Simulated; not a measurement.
## Generalised stacking fault on (110) of BePd (80 atoms): a reference run and its variants

The cell holds 80 atoms: 40 Be and 40 Pd. Its edges and angles: a = 5.626 Å, b = 7.956 Å, c = 19.896 Å, α = 90.0°, β = 88.6°, γ = 90.0°. It derives from BePd (CsCl-type). CsCl-type BePd (a = 2.813 Å), cell with z along [110], 2 x 2 x 5 periods; the third cell vector is tilted by 0.167 of [001] and lengthened by 0 Å, so the cell holds one fault; displaced by a Gaussian of 0.01 Å.

Geometry: as built.

Reference run: Kohn-Sham DFT, PBE, PAW (set soft_2), plane waves, cutoff 420 eV, k-mesh 4×3×1, methfessel-paxton smearing of 0.15 eV.

```
r.m.s. force component                           : 0.1922 eV/Å
pressure                                         : 3.448 GPa
spacing of highest filled and lowest empty level : 0.0072 eV
SCF cycles                                       : 8
time                                             : 4.4 min on 4 threads of Arm Neoverse V1, shared host
```

Q: Estimate how much each variant changes the results, and its time and memory.
- cutoff 500 eV
- functional BLYP
- Γ point alone
- cutoff 250 eV
- support functions low

Differences are against the plane-wave reference (Kohn-Sham DFT, PBE, PAW (set soft_2), plane waves), whose r.m.s. force component is 0.192 eV/Å. Energies are set beside the reference only for runs with its functional, potentials and electron count. The program adds a Pulay correction for the finite basis to its stress, so pressure follows the cutoff otherwise than in a code without one. Times are for 4 threads of Arm Neoverse V1, shared host. The reference's time includes the DOS, ELF and grids, which some other runs skip.

```tsv
run	Δ force, r.m.s. (meV/Å)	share of r.m.s. force (%)	Δ energy (meV/atom)	Δ pressure (GPa)	cycles	time	host memory (GiB)
reference	-	-	-	-	8	4.4 min	4.8
cutoff 500 eV	0.105	0.0548	-1.19	-0.0174	8	5.4 min	4.4
functional BLYP	25.0	13.0	-	6.83	8	4.3 min	4.8
Γ point alone	107	55.4	282	2.89	9	18 s	1.4
cutoff 250 eV	22.1	11.5	926	4.00	8	2.4 min	4.3
support functions low	0.535	0.278	-1.61	0.0246	14	4.1 min	2.9
```

The change to functional BLYP moves the forces by 25 meV/Å r.m.s. (13 %). Among numerical settings the force difference runs from 0.10 meV/Å (cutoff 500 eV) to 107 meV/Å (Γ point alone). Differences between support functions and plane waves include what basis error the plane-wave run still has. The cell is under 6 Å thick along one periodic direction, so every atom has periodic images of itself close by, which move with it and show among its neighbours and in g(r).

[Logs are printed without paths, hosts, clocks, repeated set-up lines and the standing remarks that a program may print on its own settings, such as how far it seeks lower states.]

[Hosts, paths, dates, database ids (printed as entryN), source tags and the programs' standing remarks are cut or masked in the printed files.]
